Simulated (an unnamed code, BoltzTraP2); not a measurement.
# Band extrema and thermoelectric coefficients of CdTe

How do electrons and holes move in CdTe? Find the band edges, their curvature and the transport coefficients against doping.

Main program and level: unnamed code; DFT LDA, scalar-relativistic, plane waves, PAW.

### 1. Set-up

It takes space group Cmc2_1 (No. 36, orthorhombic). Conventional cell: a = 4.721 Å, b = 8.072 Å, c = 7.637 Å, α = 90.00°, β = 90.00°, γ = 90.00°. Cd has 4 Te at 2.86 to 2.88 Å nearest. Te has 4 Cd at 2.86 to 2.88 Å nearest. Farther neighbours and most contacts between anions are not listed.

### 2. A first look on a coarse mesh

A coarse mesh with broad smearing shows cheaply whether there is a gap and how far the cell is from rest. The later settings follow from it.

Input file input.yaml:

```yaml
crystal:
  lattice:
    - [2.360541, -4.03615, 0.0]
    - [2.360541, 4.03615, 0.0]
    - [0.0, 0.0, 7.636903]
  atoms:
    - { symbol: Cd, position: [0.151527, 0.848473, 0.000173] }
    - { symbol: Cd, position: [0.848473, 0.151527, 0.500173] }
    - { symbol: Te, position: [0.81781, 0.18219, 0.124827] }
    - { symbol: Te, position: [0.18219, 0.81781, 0.624827] }
kpoints:
  mp_grid: { grid: [4, 4, 4] }
hamiltonian:
  xc: lda
scf:
  occupations: { method: gaussian, width: 0.1 }
output:
  forces: true
  stress: true
  eigenvalues: true
```

Started as:

```sh
$ dft run input.yaml --threads 2 --pin off --max-ram 5120MiB --backend cpu --events-out ev --progress --plain --runs-dir out
```

Numbers of over 12 decimals in the logs are rounded to 6 here.

Log:

```text
Engine: dft, x86_64-unknown-linux-gnu
Pseudopotentials: kind: paw
Pseudopotential: Cd, paw, valence charge 20, recommended cutoff 420 eV (normal), Cd.paw
Pseudopotential: Te, paw, valence charge 16, recommended cutoff 420 eV (normal), Te.paw
Functional definition: SPW92
  exchange = slater_x
  correlation = pw_c
Crystal: 4 atoms, lattice volume = 145.521 Å³
Basis set: ecut = 420 eV, 2819 PW (Γ)
Bands: 44, of which v1, the nominal top of the filled ones, is band 36 counted from 1 (35 counted from 0)
Symmetry: 4 space group operations
Space group: Cmc21 (ITA 36), of the structure as read, at distance tolerance 5.3e-5 Å
k-points: 21 of 64 (time reversal used)
Non-local potential: Cd, projectors of the file, l = 0: 3, l = 1: 2, l = 2: 2, l = 3: 1
Non-local potential: Te, projectors of the file, l = 0: 2, l = 1: 2, l = 2: 2, l = 3: 2
PAW form: soft (Blöchl's): semilocal exchange-correlation on the pseudo side does not see the compensation charge
PAW frozen core: Cd, regenerated for the run's functional, and the local potential with it (the file was generated under x = pbe(κ = 0.804, μ = 0.219515), c = pbe(β = 0.066725))
PAW frozen core: Te, regenerated for the run's functional, and the local potential with it (the file was generated under x = pbe(κ = 0.804, μ = 0.219515), c = pbe(β = 0.066725))
PAW one-centre angular grid: Cd, 590 points (default); XC on 64 Gauss nodes
PAW one-centre angular grid: Te, 590 points (default); XC on 64 Gauss nodes
Initial density: superposition of atomic densities (neutral atoms: chi_scale 0, normalization atom), corrected by the library's trained network
Initial wavefunctions: pseudopotential atomic-orbital guess
Functional: x = slater, c = lda
SCF iter   1: F=—  HF=-29891.371364 eV  |F-HF|=—  |Δ(HF+E_count)|=         —  Δρ=6.12e-3  dr2=3.84e-2  ethr=1.77e-3  ⟨swp⟩=8.1  Hψ=3828  notcnv=0
preconditioner: auto → Resta (q_TF=auto, 2.426 Å⁻¹)  ε∞=3.8  [insulator: Δε(μ)=0.307 eV  Ē_g=10.942 eV  σ=0.100 eV  W_gap=0.97  n_scr=34 (ndim 8)  ℏωp=18.5 eV  f_vac=0.205  D(μ)=0.04/eV (n_scr^D=0)  ε∞_Penn≈3.8]
SCF iter   2: F=—  HF=-29891.359268 eV  |F-HF|=—  |Δ(HF+E_count)|=   1.21e-2  Δρ=2.41e-3  dr2=7.03e-3  ethr=5.34e-5  ⟨swp⟩=2.7  Hψ=1885  notcnv=0
SCF iter   3: F=—  HF=-29891.357800 eV  |F-HF|=—  |Δ(HF+E_count)|=   1.47e-3  Δρ=7.67e-4  dr2=6.65e-4  ethr=9.77e-6  ⟨swp⟩=2.0  Hψ=1066  notcnv=0
automatic band count: iteration 3 solves 43 bands in place of 44: the levels show a gap, and the empty bands left out lie too high to hold charge; the band table lists the bands solved (type scf.n_extra_bands for more)
SCF iter   4: F=—  HF=-29891.357799 eV  |F-HF|=—  |Δ(HF+E_count)|=   5.57e-7  Δρ=1.87e-4  dr2=5.76e-5  ethr=9.24e-7  ⟨swp⟩=2.1  Hψ=1227  notcnv=0
SCF iter   5: F=—  HF=-29891.357828 eV  |F-HF|=—  |Δ(HF+E_count)|=   2.87e-5  Δρ=5.08e-5  dr2=6.24e-6  ethr=8.00e-8  ⟨swp⟩=2.6  Hψ=1312  notcnv=0
SCF iter   6: F=—  HF=-29891.357832 eV  |F-HF|=—  |Δ(HF+E_count)|=   3.82e-6  Δρ=1.30e-5  dr2=4.44e-7  ethr=8.66e-9  ⟨swp⟩=2.0  Hψ=1007  notcnv=0
SCF iter   7: F=-29891.357832 eV  HF=-29891.357832 eV  |F-HF|=1.46e-8  |Δ(HF+E_count)|=   2.87e-7  Δρ=2.83e-6  dr2=1.65e-8  ethr=1.39e-10  ⟨swp⟩=9.4  Hψ=3625  notcnv=0
SCF 1 converged in 7 iterations: F = -29891.357832 eV  dr2 = 1.65e-8
  greatest PAW one-centre occupation: 1.000 electrons in one spin orbital (limit 2), on the Cd atom at site 1 (counted from 0), in its partial waves of l = 0
SCF converged after 7 iterations
Free energy (F): -29891.357832 eV
Harris-Foulkes:  -29891.357832 eV  (|F-HF|=1.46e-8)
Internal energy: -29891.357718 eV  (E = F + TS)
E sigma→0 (E₀):  -29891.357775 eV
Entropy (-TS):   -0.000114 eV (-0.029 meV/atom)
Fermi energy:    6.437380 eV
--- Per-component energies (eV) ---
  E_band       = -1652.538829
  E_kinetic    = 1371.208726
  E_local      = -11167.032481  (includes V_loc(G=0)·N_el)
  E_nonlocal   = -527.574757
  E_hartree    = 5585.259168
  E_xc         = -596.418692
  E_vxc        = -649.557168  (∫ρ·V_xc dr)
  E_paw        = -16916.023328  (= ΣΔE_a)
  E_vpaw       = -1850.107220  (= ΣTr[D̂ρ^β])
  E_aug_tail   = -0.000332  (compensation charges beyond the density's cutoff)
  E_ewald      = -7643.666481
  E_core_change = 2.890460  (= ΣΔE_core)
  E_smearing   = -0.000114  (= −TS)
  E_closure    = -0.000000  (closes the sum)
  Σ components = -29891.357832   (vs F -29891.357832, Δ=0.00e0)
--- Forces (eV/Å), atoms counted from 1 ---
  atom   1  Cd    -0.00000000    -0.03618239    -0.02247069
  atom   2  Cd     0.00000000     0.03618239    -0.02247069
  atom   3  Te     0.00000000    -0.08947314     0.02247817
  atom   4  Te     0.00000000     0.08947314     0.02247817
  max |Σ_I F_I| component: 1.50e-5 eV/Å
--- Stress (GPa, compression-positive) ---
       -3.476365       0.000000      -0.000000
        0.000000      -3.606757       0.000000
       -0.000000       0.000000      -3.645077
  P = ⅓ Tr σ = -3.5761 GPa (-35.761 kbar)
--- Band table (eV; the first three rows and the last of 21) ---
  k-point 0: bands = [... 32 lower, 5.5594, 6.2220, 6.2284, 6.2614, 6.6042, 7.6271, 10.5744, 10.8845, ... 3 higher]
  k-point 1: bands = [... 32 lower, 5.6032, 5.6614, 6.1237, 6.1332, 7.6414, 7.7447, 10.7255, 10.7274, ... 3 higher]
  k-point 2: bands = [... 32 lower, 5.8526, 5.8526, 5.8834, 5.8834, 7.9728, 7.9728, 11.0577, 11.0577, ... 3 higher]
  k-point 20: bands = [... 32 lower, 4.9060, 4.9060, 4.9727, 4.9727, 8.4456, 8.4456, 9.9634, 9.9634, ... 3 higher]
```

Run time: 3.5 s. Hardware: 2 threads of Intel Xeon Platinum 8488C (Sapphire Rapids), shared host; peak memory 0.45 GiB.

A gap read on the k-mesh alone can miss the band edges.

Numbers from this step:

```
free energy                         : -29891.3578 eV
energy at zero smearing             : -29891.3578 eV
pressure                            : -3.576 GPa
energy per atom                     : -7472.8394 eV
volume per atom                     : 36.38 Å³
VBM k                               : 0, 0, 0
CBM k                               : 0, 0, 0
gap on the ground-state mesh        : 0.3428 eV
direct gap on the ground-state mesh : 0.3428 eV
```

Force by atom:

| atom | x (eV/Å) | y (eV/Å) | z (eV/Å) | size |
| --- | --- | --- | --- | --- |
| Cd1 | 0.0000 | -0.0362 | -0.0225 | 0.0426 |
| Cd2 | 0.0000 | 0.0362 | -0.0225 | 0.0426 |
| Te3 | 0.0000 | -0.0895 | 0.0225 | 0.0923 |
| Te4 | 0.0000 | 0.0895 | 0.0225 | 0.0923 |

The cell starts stretched (-3.6 GPa), and the mesh shows a gap of 0.34 eV.

### 3. Relaxing the structure, k-mesh 10×10×6

Band edges move by tens of meV for each per cent of volume, so cell and ions are relaxed before anything is read from the bands.

input.yaml, the sections that differ from step 2:

```yaml
kpoints:
  mp_grid: { grid: [10, 10, 6] }
scf:
  occupations: { method: gaussian, width: 0.02 }
relax:
  adjacent_minimum: "off"
  f_tol: 0.005
  max_steps: 80
  cell: { stress_tol: 0.05 }
# crystal, hamiltonian, output: as in step 2
```

Log:

```text
[...]
Crystal: 4 atoms, lattice volume = 145.521 Å³
Basis set: ecut = 420 eV, 2819 PW (Γ)
Bands: 44, of which v1, the nominal top of the filled ones, is band 36 counted from 1 (35 counted from 0)
Symmetry: 4 space group operations
[...]
k-points: 124 of 600 (time reversal used)
[...]
SCF iter   1: F=—  HF=-29891.435461 eV  |F-HF|=—  |Δ(HF+E_count)|=         —  Δρ=6.36e-3  dr2=4.62e-2  ethr=1.77e-3  ⟨swp⟩=7.6  Hψ=22191  notcnv=0  defer=9
[...]
SCF iter   7: F=-29891.419535 eV  HF=-29891.419535 eV  |F-HF|=1.49e-8  |Δ(HF+E_count)|=   3.41e-7  Δρ=2.94e-6  dr2=1.72e-8  ethr=1.39e-10  ⟨swp⟩=10.3  Hψ=23674  notcnv=0
SCF 1 converged in 7 iterations: F = -29891.419535 eV  dr2 = 1.72e-8
[...]
relax step   1: F+E_penalty+E_count = -29891.41953489 eV  Δ(F+E_penalty+E_count) = +0.000e0 eV  max|allowed force component| = 9.120e-2 eV/Å  Δτ_max = 0.0000 Å  P = -3.675 GPa  Ω = 145.521 Å³  (7 SCF iters, dr2 threshold 1.00e-7 eV, accepted)
Crystal: 4 atoms, lattice volume = 125.972 Å³
Basis set: ecut = 420 eV, 2491 PW (Γ)
[...]
iter 1 solved again at ethr=3.00e-5 eV; its pass at ethr=3.10e-3 eV (dr2=2.16e-2 eV) is discarded
[...]
SCF iter   6: F=-29891.570379 eV  HF=-29891.570379 eV  |F-HF|=1.69e-7  |Δ(HF+E_count)|=   3.44e-6  Δρ=1.64e-5  dr2=3.29e-7  ethr=5.56e-10  ⟨swp⟩=5.3  Hψ=26117  notcnv=0
SCF 2 converged in 6 iterations: F = -29891.570379 eV  dr2 = 3.29e-7
relax step   2: F+E_penalty+E_count = -29891.57037931 eV  Δ(F+E_penalty+E_count) = -1.508e-1 eV  max|allowed force component| = 7.883e-2 eV/Å  Δτ_max = 0.0810 Å  P = +2.255 GPa  Ω = 125.972 Å³  energy of the carried Pulay correction = +3.206e-3 eV  (6 SCF iters, dr2 threshold 4.00e-7 eV, accepted)
Crystal: 4 atoms, lattice volume = 132.822 Å³
Basis set: ecut = 420 eV, 2599 PW (Γ)
[...]
SCF iter   6: F=-29891.607825 eV  HF=-29891.607825 eV  |F-HF|=2.63e-8  |Δ(HF+E_count)|=   4.97e-7  Δρ=6.28e-6  dr2=5.76e-8  ethr=5.56e-10  ⟨swp⟩=6.3  Hψ=22810  notcnv=0
SCF 3 converged in 6 iterations: F = -29891.607825 eV  dr2 = 5.76e-8
relax step   3: F+E_penalty+E_count = -29891.60782536 eV  Δ(F+E_penalty+E_count) = -3.745e-2 eV  max|allowed force component| = 2.762e-2 eV/Å  Δτ_max = 0.0238 Å  P = -0.398 GPa  Ω = 132.822 Å³  energy of the carried Pulay correction = +2.031e-3 eV  (6 SCF iters, dr2 threshold 4.00e-7 eV, accepted)
[...]
relax step   4: F+E_penalty+E_count = -29891.61011951 eV  Δ(F+E_penalty+E_count) = -2.294e-3 eV  max|allowed force component| = 2.944e-3 eV/Å  Δτ_max = 0.0199 Å  P = -0.019 GPa  Ω = 131.714 Å³  energy of the carried Pulay correction = +2.217e-3 eV  (5 SCF iters, dr2 threshold 4.00e-7 eV, accepted)
[...]
relax step   5: F+E_penalty+E_count = -29891.61018569 eV  Δ(F+E_penalty+E_count) = -6.619e-5 eV  max|allowed force component| = 5.198e-4 eV/Å  Δτ_max = 0.0053 Å  P = -0.000 GPa  Ω = 131.661 Å³  energy of the carried Pulay correction = +2.226e-3 eV  (5 SCF iters, dr2 threshold 7.05e-9 eV, accepted)
[...]
SCF iter   6: F=-29891.607950 eV  HF=-29891.607950 eV  |F-HF|=3.64e-12  |Δ(HF+E_count)|=  7.28e-12  Δρ=3.33e-8  dr2=1.38e-12  ethr=1.00e-12  ⟨swp⟩=5.0  Hψ=17547  notcnv=0
SCF 6 converged in 6 iterations: F = -29891.607950 eV  dr2 = 1.38e-12
relax step   6: F+E_penalty+E_count = -29891.60794993 eV  Δ(F+E_penalty+E_count) = +2.236e-3 eV  max|allowed force component| = 4.955e-4 eV/Å  Δτ_max = 0.0000 Å  P = -0.004 GPa  Ω = 131.661 Å³  stress off target by 6.04e-3 GPa  SCF on the basis re-selected at this cell (its energy is not comparable with the rows above)  (6 SCF iters)
basis re-selected at this cell: Δ(F+E_penalty+E_count) = +2.236e-3 eV, ΔP = -0.003 GPa vs the last step (what re-selecting the basis moved, of the pressure what is left beyond the Pulay correction that the steps carried, after the strain that the cell walked since its last selection, with what the two solves' SCF thresholds leave and, on support functions, any second-order correction that the steps lacked; it is no measure of the basis error at this ecutwfc). The dense FFT grid was sized anew with the basis: this SCF ran on 32×32×50 points, the steps before it on 32×32×54, so part of this shift can come from that change (see relax.cell in the input reference). [rest of the remark cut]
SCF converged after 6 iterations
Free energy (F): -29891.607950 eV
[...]
Internal energy: -29891.607950 eV  (E = F + TS)
E sigma→0 (E₀):  -29891.607950 eV
Fermi energy:    7.968224 eV
[...]
--- Forces (eV/Å), atoms counted from 1 ---
  atom   1  Cd    -0.00000000    -0.00049552    -0.00001047
  atom   2  Cd     0.00000000     0.00049552    -0.00001047
  atom   3  Te     0.00000000    -0.00032975     0.00001143
  atom   4  Te    -0.00000000     0.00032975     0.00001143
  max |Σ_I F_I| component: 1.93e-6 eV/Å
--- Stress (GPa, compression-positive) ---
       -0.001299       0.000000       0.000000
        0.000000      -0.006040       0.000000
        0.000000       0.000000      -0.003173
  P = ⅓ Tr σ = -0.0035 GPa (-0.035 kbar)
--- Band table (eV; the first three rows and the last of 124) ---
  k-point 0: bands = [... 32 lower, 6.7853, 7.5540, 7.6405, 7.6415, 8.2948, 9.1458, 12.0772, 12.0797, ... 4 higher]
  k-point 1: bands = [... 32 lower, 6.8349, 6.8355, 7.5740, 7.5750, 8.9648, 9.2040, 12.1322, 12.1335, ... 4 higher]
  k-point 2: bands = [... 32 lower, 6.9762, 6.9768, 7.4007, 7.4015, 9.3659, 9.5387, 12.1501, 12.2958, ... 4 higher]
  k-point 123: bands = [... 32 lower, 6.0912, 6.0912, 6.1536, 6.1536, 9.7488, 9.7488, 11.3247, 11.3247, ... 4 higher]
--- Relaxed structure (5 steps of the walk, 5 accepted, 1 SCFs on fresh bases) ---
  F+E_penalty+E_count = -29891.60794993 eV   max|allowed force component| = 4.955e-4 eV/Å   (the final SCF, on the basis selected at the relaxed cell)
  cell:  # Å, volume = 131.6607 Å³
    - [2.261957, -3.918078, -2.717368654043761e-17]
    - [2.261957, 3.918078, -2.7173686540437617e-17]
    - [-8.791324033843413e-17, 0, 7.427945]
  atoms:
    - { symbol: Cd, position: [0.166501, 0.833499, -0.000434866] }
    - { symbol: Cd, position: [0.833499, 0.166501, 0.499565] }
    - { symbol: Te, position: [0.833196, 0.166804, 0.125435] }
    - { symbol: Te, position: [0.166804, 0.833196, 0.625435] }
```

Run time: 2.1 min. Hardware: 2 threads; peak memory 0.85 GiB; 4.1 min of CPU time.

Step by step:

| step | energy less that of the first step (eV) | largest force component (eV/Å) | pressure (GPa) | volume (Å³) |
| --- | --- | --- | --- | --- |
| 1 | 0.0000 | 0.0912 | -3.68 | 145.52 |
| 2 | -0.1508 | 0.0788 | 2.26 | 125.97 |
| 3 | -0.1883 | 0.0276 | -0.40 | 132.82 |
| 4 | -0.1906 | 0.0029 | -0.02 | 131.71 |
| 5 | -0.1907 | 0.0005 | 0.00 | 131.66 |
| 6* | -0.1884 | 0.0005 | 0.00 | 131.66 |

Relaxation steps marked * repeat the geometry before them on a plane-wave basis chosen anew for their cell, so energy and pressure can jump there.

The run keeps the 4 symmetry operations that it works with, so distortions that break them were not tested.

| cell as run | before | after | change |
| --- | --- | --- | --- |
| a (Å) | 4.676 | 4.524 | -3.2 % |
| b (Å) | 4.676 | 4.524 | -3.2 % |
| c (Å) | 7.637 | 7.428 | -2.7 % |
| γ (°) | 119.36 | 120.00 | +0.5 % |
| volume (Å³/atom) | 36.38 | 32.92 | -9.5 % |

The atoms that moved most (Å, as changes of fractional coordinates times the final cell):

| atom | dx | dy | dz | length |
| --- | --- | --- | --- | --- |
| Te4 | 0.000 | 0.121 | 0.005 | 0.121 |
| Te3 | 0.000 | -0.121 | 0.005 | 0.121 |
| Cd2 | 0.000 | 0.117 | -0.005 | 0.117 |
| Cd1 | 0.000 | -0.117 | -0.005 | 0.117 |

Final coordinates:

```cif
data_structure
_symmetry_space_group_name_H-M 'P 1'
_symmetry_Int_Tables_number 1
_cell_length_a 4.5241
_cell_length_b 4.5241
_cell_length_c 7.4279
_cell_angle_alpha 90.000
_cell_angle_beta 90.000
_cell_angle_gamma 120.003
_cell_volume 131.66
loop_
_atom_site_label
_atom_site_type_symbol
_atom_site_fract_x
_atom_site_fract_y
_atom_site_fract_z
_atom_site_occupancy
Cd1 Cd 0.16650 0.83350 0.99957 1
Cd2 Cd 0.83350 0.16650 0.49957 1
Te3 Te 0.83320 0.16680 0.12543 1
Te4 Te 0.16680 0.83320 0.62543 1
```

Numbers from this step:

- free energy: -29891.6079 eV
- pressure: -0.003504 GPa
- energy per atom: -7472.9020 eV
- volume per atom: 32.92 Å³
- gap on the ground-state mesh: 0.6533 eV
- direct gap on the ground-state mesh: 0.6533 eV

The relaxation ends with a largest force component of 5.0e-4 eV/Å and a pressure of 0.00 GPa.

### 4. Relaxing the structure, k-mesh 9×9×4

This relaxation starts from the cell in which the run before ended, with a plane-wave basis chosen for that cell.

input.yaml, the sections that differ from step 3:

```yaml
crystal:
  lattice:
    - [2.2619565409, -3.918078387, 0.0]
    - [2.2619565409, 3.918078387, 0.0]
    - [0.0, 0.0, 7.427945433]
  atoms:
    - { symbol: Cd, position: [0.1665014367, 0.8334985633, -0.0004348656] }
    - { symbol: Cd, position: [0.8334985633, 0.1665014367, 0.4995651344] }
    - { symbol: Te, position: [0.8331961063, 0.1668038937, 0.1254348656] }
    - { symbol: Te, position: [0.1668038937, 0.8331961063, 0.6254348656] }
kpoints:
  mp_grid: { grid: [9, 9, 4] }
# hamiltonian, scf, output, relax: as in step 3
```

Log:

```text
[...]
Crystal: 4 atoms, lattice volume = 131.661 Å³
Basis set: ecut = 420 eV, 2563 PW (Γ)
Bands: 44, of which v1, the nominal top of the filled ones, is band 36 counted from 1 (35 counted from 0)
Symmetry: 4 space group operations
[...]
k-points: 75 of 324 (time reversal used)
[...]
cell:  # Å, volume = 131.6607 Å³
    - [2.2619565409, -3.918078387, 0.0]
    - [2.2619565409, 3.918078387, 0.0]
    - [0.0, 0.0, 7.427945433]
  atoms:
    - { symbol: Cd, position: [0.166501, 0.8334985633, -0.000434866] }
    - { symbol: Cd, position: [0.8334985633, 0.166501, 0.499565] }
    - { symbol: Te, position: [0.8331961063, 0.166804, 0.125435] }
    - { symbol: Te, position: [0.166804, 0.8331961063, 0.6254348656] }
[key lines of the parts left out:]
SCF converged after 5 iterations
Free energy (F): -29891.607306 eV
Fermi energy:    7.968303 eV
P = ⅓ Tr σ = -0.0050 GPa (-0.050 kbar)
```

Elapsed: 28 s, on 2 threads; peak memory 0.64 GiB; 55 s of CPU time.

Little changed from the start: no atom moved by 0.005 Å and no cell edge by 0.1 %.

Numbers from this step:

```
free energy     : -29891.6073 eV
pressure        : -0.005026 GPa
energy per atom : -7472.9018 eV
```

### 5. Tighter thresholds

The runs that follow take small differences, which need a base closer to rest than an ordinary relaxation gives.

Edit input.yaml of step 4 so:

```diff
@@ -15,3 +15,3 @@
 scf:
-  occupations: { method: gaussian, width: 0.02 }
+  occupations: { method: fixed }
 output:
@@ -22,4 +22,4 @@
   adjacent_minimum: "off"
-  f_tol: 0.005
-  max_steps: 80
-  cell: { stress_tol: 0.05 }
+  f_tol: 0.001
+  max_steps: 60
+  cell: { stress_tol: 0.01 }
```

Log:

```text
[...]
Crystal: 4 atoms, lattice volume = 131.661 Å³
Basis set: ecut = 420 eV, 2563 PW (Γ)
Bands: 44, of which v1, the nominal top of the filled ones, is band 36 counted from 1 (35 counted from 0)
Symmetry: 4 space group operations
[...]
k-points: 75 of 324 (time reversal used)
[...]
cell:  # Å, volume = 131.6607 Å³
    - [2.2619565409, -3.918078387, 0.0]
    - [2.2619565409, 3.918078387, 0.0]
    - [0.0, 0.0, 7.427945433]
  atoms:
    - { symbol: Cd, position: [0.166501, 0.8334985633, -0.000434866] }
    - { symbol: Cd, position: [0.8334985633, 0.166501, 0.499565] }
    - { symbol: Te, position: [0.8331961063, 0.166804, 0.125435] }
    - { symbol: Te, position: [0.166804, 0.8331961063, 0.6254348656] }
[key lines of the parts left out:]
SCF converged after 6 iterations
Free energy (F): -29891.607306 eV
Fermi energy:    7.641617 eV
P = ⅓ Tr σ = -0.0050 GPa (-0.050 kbar)
```

The job ended after 26 s (2 threads; peak memory 0.64 GiB).

Little changed from the start: no atom moved by 0.005 Å and no cell edge by 0.1 %.

This step gave:

| Property | Result |
| --- | --- |
| pressure | -0.005025 GPa |

[end of part 1 of 3]

[Launcher and loader lines and one remark on files are left out of these logs.]

[Logs are printed without paths, hosts, clocks, repeated set-up lines and the standing remarks that a program may print on its own settings, such as how far it seeks lower states.]

[Hosts, paths, dates, database ids (printed as entryN), source tags and the programs' standing remarks are cut or masked in the printed files.]
